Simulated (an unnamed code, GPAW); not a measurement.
# Cost against accuracy in the optics of PtI2 (model structure), part 2 of 2

How far do the settings move the optical read-outs of PtI2 (model structure)? The structure is a model built here, which may or may not match a known phase. The cell is first relaxed with the unnamed code.

GPAW 26.7.0; DFT, PBE, plane-wave PAW (GPAW data sets), scalar-relativistic, RPA, optical limit.

So far. Step 3 (Ground state): There are states at the Fermi level within the smearing, so the occupations stay smeared and the carriers get a Drude term.

**8. Another setting tried**

In this try the input is made faulty on purpose, to show what that does.

The input, df.py:

```python
from gpaw.response.df import DielectricFunction

df = DielectricFunction('full.gpw', frequencies={'type': 'nonlinear', 'domega0': 0.03, 'omega2': 8},
                        ecut=50,
                        eta=0.05,
                        nbands=57,
                        rate=0.03,
                        txt='df.txt')
for direction in ['z']:
    df.get_dielectric_function(xc='RPA', direction=direction, filename=f'df_{direction}.csv')
```

The run is started by

```console
$ OMP_NUM_THREADS=1 python df.py
```

Numbers of over 12 decimals in the logs are rounded to 6 here.

The log of the run:

```text
Using integrator: PointIntegrator
NonLinearFrequencyDescriptor(from 0.000 to 71.584 eV, 508 points)
Nonperiodic BCs:  [False False  True]
Using integrator: PointIntegrator
NonLinearFrequencyDescriptor(from 0.000 to 71.584 eV, 508 points)
Nonperiodic BCs:  [False False  True]
Using integrator: PointIntegrator

Calculating chi0 body with:
    Ground state adapter containing:
    Number of spins: 1
    Number of kpoints: 576
    Number of irreducible kpoints: 61
    Number of completely occupied states: 14
    Number of partially occupied states: 16

    Linear response parametrization:
    q_c: [0.0, 0.0, 0.0]
    Number of frequency points: 508
    Planewave cutoff: 50.0
    Number of bands: 57
    Number of planewaves: 221
    Broadening (eta): 0.05

Integrating chi0 body.

Symmetries of q_c:
    Direct symmetries (Uq -> q): 12
    Indirect symmetries (TUq -> q): 0
In total 12 allowed symmetries.

61 groups of equivalent kpoints. 89.409722% reduction.

Integral kind: spectral function

Calculating chi0 optical extensions with:
    Ground state adapter containing:
    Number of spins: 1
    Number of kpoints: 576
    Number of irreducible kpoints: 61
    Number of completely occupied states: 14
    Number of partially occupied states: 16

    Linear response parametrization:
    Number of frequency points: 508
    Planewave cutoff: 50.0
    Number of bands: 57
    Number of planewaves: 221
    Broadening (eta): 0.05
Integrating chi0 head and wings.

Symmetries of q_c:
    Direct symmetries (Uq -> q): 12
    Indirect symmetries (TUq -> q): 0
In total 12 allowed symmetries.

61 groups of equivalent kpoints. 89.409722% reduction.

Integral kind: spectral function wings

Calculating drude chi0 with:
    Number of frequency points:508
    Plasma frequency decay rate: 0.03 eV

    Ground state adapter containing:
    Number of spins: 1
    Number of kpoints: 576
    Number of irreducible kpoints: 61
    Number of completely occupied states: 14
    Number of partially occupied states: 16

Symmetries of q_c:
    Direct symmetries (Uq -> q): 12
    Indirect symmetries (TUq -> q): 0
In total 12 allowed symmetries.

61 groups of equivalent kpoints. 89.409722% reduction.

Integral kind: intraband
Plasma frequency:
[[2.21+0.j 0.  +0.j 0.  +0.j]
 [0.  +0.j 2.21+0.j 0.  -0.j]
 [0.  +0.j 0.  -0.j 0.05+0.j]]
```

The run finished. A setting was moved off its sound value on purpose, so it serves as a test and not as the result.

The fault put into the input: no Coulomb truncation for a sheet.

The cure is to go back to the base run's input.

**9. Tetrahedron sum**

Another way to do the sum over the zone.

The input, df.py:

```python
from gpaw.response.df import DielectricFunction

df = DielectricFunction('full.gpw', frequencies={'type': 'nonlinear', 'domega0': 0.03, 'omega2': 8},
                        ecut=50,
                        eta=0.05,
                        nbands=57,
                        truncation='2D',
                        integrationmode='tetrahedron integration',
                        rate=0.03,
                        txt='df.txt')
for direction in ['x']:
    df.get_polarizability(xc='RPA', direction=direction, filename=f'df_{direction}.csv')
```

The run is started by

```console
$ OMP_NUM_THREADS=1 python df.py
```

The log of the run:

```text
Using integrator: TetrahedronIntegrator
NonLinearFrequencyDescriptor(from 0.000 to 71.584 eV, 508 points)
Nonperiodic BCs:  [False False  True]
Using integrator: TetrahedronIntegrator
NonLinearFrequencyDescriptor(from 0.000 to 71.584 eV, 508 points)
Nonperiodic BCs:  [False False  True]
Using integrator: TetrahedronIntegrator

Calculating chi0 body with:
    Ground state adapter containing:
    Number of spins: 1
    Number of kpoints: 576
    Number of irreducible kpoints: 61
    Number of completely occupied states: 14
    Number of partially occupied states: 16

[...]
In total 12 allowed symmetries.

61 groups of equivalent kpoints. 89.409722% reduction.

Calculating drude chi0 with:
    Number of frequency points:508
    Plasma frequency decay rate: 0.03 eV

    Ground state adapter containing:
    Number of spins: 1
    Number of kpoints: 576
    Number of irreducible kpoints: 61
    Number of completely occupied states: 14
    Number of partially occupied states: 16

Symmetries of q_c:
    Direct symmetries (Uq -> q): 12
    Indirect symmetries (TUq -> q): 0
In total 12 allowed symmetries.

61 groups of equivalent kpoints. 89.409722% reduction.

Plasma frequency:
[[2.3 -0.j 0.  -0.j 0.  +0.j]
 [0.  +0.j 2.3 -0.j 0.  -0.j]
 [0.  +0.j 0.  +0.j 0.05+0.j]]
```

The tetrahedron sum gives smoother curves; where it departs from the point sum, at least one of the two isn't converged on this mesh.

The absorbance of the free sheet has structure finer than the step of the table below, so its rows give means over 0.5 eV, whole bins alone (the curve runs from 0.305 to 17.3 eV). Peaks (eV: height): base run 0.37: 16.5, 4.98: 16.3, 7.15: 9.46, 9.09: 10.2, 10.10: 10.6, 10.95: 10.3, 14.22: 6.76; tetrahedron sum 0.34: 17.7, 5.03: 16.8, 7.15: 9.00, 9.15: 10.9, 10.03: 11.1, 10.88: 9.79, 14.22: 6.91.

The runs together. Table of absorbance of the free sheet by photon energy; means over each step:

```
photon energy (eV)  base run (%)  tetrahedron sum (%)
               1.0         0.872                0.934
               1.5          1.00                 1.06
               2.0          4.44                 4.50
               2.5          5.31                 5.37
               3.0          3.88                 3.91
               3.5          5.06                 4.94
               4.0          1.69                 1.71
               4.5          9.92                 10.1
               5.0          15.5                 15.9
               5.5          8.03                 8.39
               6.0          5.93                 6.14
               6.5          6.57                 6.85
               7.0          8.06                 8.10
               7.5          7.35                 7.23
               8.0          6.30                 6.01
               8.5          5.96                 5.73
               9.0          8.69                 8.90
               9.5          8.13                 8.30
              10.0          9.47                 9.91
              10.5          8.31                 8.62
              11.0          9.14                 8.82
              11.5          7.26                 7.25
              12.0          6.53                 6.48
              12.5          6.49                 6.62
              13.0          5.10                 5.11
              13.5          4.47                 4.34
              14.0          5.63                 5.58
              14.5          5.85                 5.94
              15.0          4.82                 4.81
              15.5          4.23                 4.16
              16.0          3.97                 3.97
              16.5          4.02                 4.08
              17.0          4.07                 3.98
```

**10. Carrier damping, 0.4 eV**

The carriers' scattering rate is a typed number in the Drude term.

Changes to df.py since step 9:

```diff
@@ -7,4 +7,3 @@
                         truncation='2D',
-                        integrationmode='tetrahedron integration',
-                        rate=0.03,
+                        rate=0.4,
                         txt='df.txt')
```

The run is started by

```console
$ OMP_NUM_THREADS=1 python df.py
```

The log of the run:

```text
Using integrator: PointIntegrator
NonLinearFrequencyDescriptor(from 0.000 to 71.584 eV, 508 points)
Nonperiodic BCs:  [False False  True]
Using integrator: PointIntegrator
NonLinearFrequencyDescriptor(from 0.000 to 71.584 eV, 508 points)
Nonperiodic BCs:  [False False  True]
Using integrator: PointIntegrator

Calculating chi0 body with:
    Ground state adapter containing:
    Number of spins: 1
    Number of kpoints: 576
    Number of irreducible kpoints: 61
    Number of completely occupied states: 14
    Number of partially occupied states: 16

[...]
Integral kind: spectral function wings

Calculating drude chi0 with:
    Number of frequency points:508
    Plasma frequency decay rate: 0.4 eV

    Ground state adapter containing:
    Number of spins: 1
    Number of kpoints: 576
    Number of irreducible kpoints: 61
    Number of completely occupied states: 14
    Number of partially occupied states: 16

Symmetries of q_c:
    Direct symmetries (Uq -> q): 12
    Indirect symmetries (TUq -> q): 0
In total 12 allowed symmetries.

61 groups of equivalent kpoints. 89.409722% reduction.

Integral kind: intraband
Plasma frequency:
[[2.21+0.j 0.  +0.j 0.  +0.j]
 [0.  +0.j 2.21+0.j 0.  -0.j]
 [0.  +0.j 0.  -0.j 0.05+0.j]]
```

The runs together. Table of absorbance of the free sheet by photon energy; read off at these points:

| photon energy (eV) | base run (%) | carrier damping, 0.4 eV (%) |
| --- | --- | --- |
| 0.37 | 16.3 | - |
| 0.50 | 7.36 | - |
| 1.00 | 0.784 | - |
| 1.50 | 0.753 | 2.07 |
| 2.00 | 5.46 | 6.18 |
| 2.50 | 5.47 | 5.94 |
| 3.00 | 3.35 | 3.70 |
| 3.50 | 6.01 | 6.26 |
| 4.00 | 1.25 | 1.46 |
| 4.50 | 11.6 | 11.8 |
| 5.00 | 16.1 | 16.2 |
| 5.50 | 7.66 | 7.76 |
| 6.00 | 5.81 | 5.90 |
| 6.50 | 6.37 | 6.45 |
| 7.00 | 7.60 | 7.66 |
| 7.50 | 7.17 | 7.22 |
| 8.00 | 6.19 | 6.24 |
| 8.50 | 5.76 | 5.81 |
| 9.00 | 8.89 | 8.92 |
| 9.09 | 10.2 | 10.2 |
| 9.50 | 7.84 | 7.87 |
| 10.00 | 9.97 | 10.0 |
| 10.10 | 10.6 | 10.6 |
| 10.50 | 7.49 | 7.51 |
| 11.00 | 9.84 | 9.87 |
| 11.50 | 7.32 | 7.35 |
| 12.00 | 6.23 | 6.25 |
| 12.50 | 6.74 | 6.76 |
| 13.00 | 4.99 | 5.01 |
| 13.50 | 4.31 | 4.32 |
| 14.00 | 5.66 | 5.68 |
| 14.50 | 5.69 | 5.70 |
| 15.00 | 4.91 | 4.93 |
| 15.50 | 4.41 | 4.43 |
| 16.00 | 4.06 | 4.07 |
| 16.50 | 4.11 | 4.12 |
| 17.00 | 4.05 | 4.06 |

The most distinct maxima of the absorbance of the free sheet (base run) lie at 0.37, 4.98, 9.09, 10.10 and 10.95 eV, the highest at 0.367 eV.

**11. Results**

What this shows: The carriers' damping of 0.03 eV is typed, not computed; it shapes the response at the lowest energies. The run has no spin polarisation; magnetic order or correlation, untested here, could change the spectrum. Spin-orbit coupling is left out although heavy atoms are present. The curves end at 17 eV, about where the summed bands run out. GPAW gives the polarisability directly, with the Coulomb interaction cut off across the sheet. In this version of GPAW the matrix elements of the optical limit are incomplete, which can lower ε − 1 by up to a tenth where first-row anions or d states rule, and shift it by more in d metals. GPAW's carrier term has the form −ωp²/(ω + i·rate)², which damps like twice the rate and fails at low energy, so the curves leave the lowest energies out. In the base run the sum runs over mesh points 0.07 Å⁻¹ apart with no interpolation, so peaks are partly noise of the mesh, and the Drude plasma energy, a sum over the Fermi surface, isn't converged.

[Machine, clock and banner lines and Python warnings are left out of the logs.]

[Logs are printed without paths, hosts, clocks, repeated set-up lines and the standing remarks that a program may print on its own settings, such as how far it seeks lower states.]

[Hosts, paths, dates, database ids (printed as entryN), source tags and the programs' standing remarks are cut or masked in the printed files.]
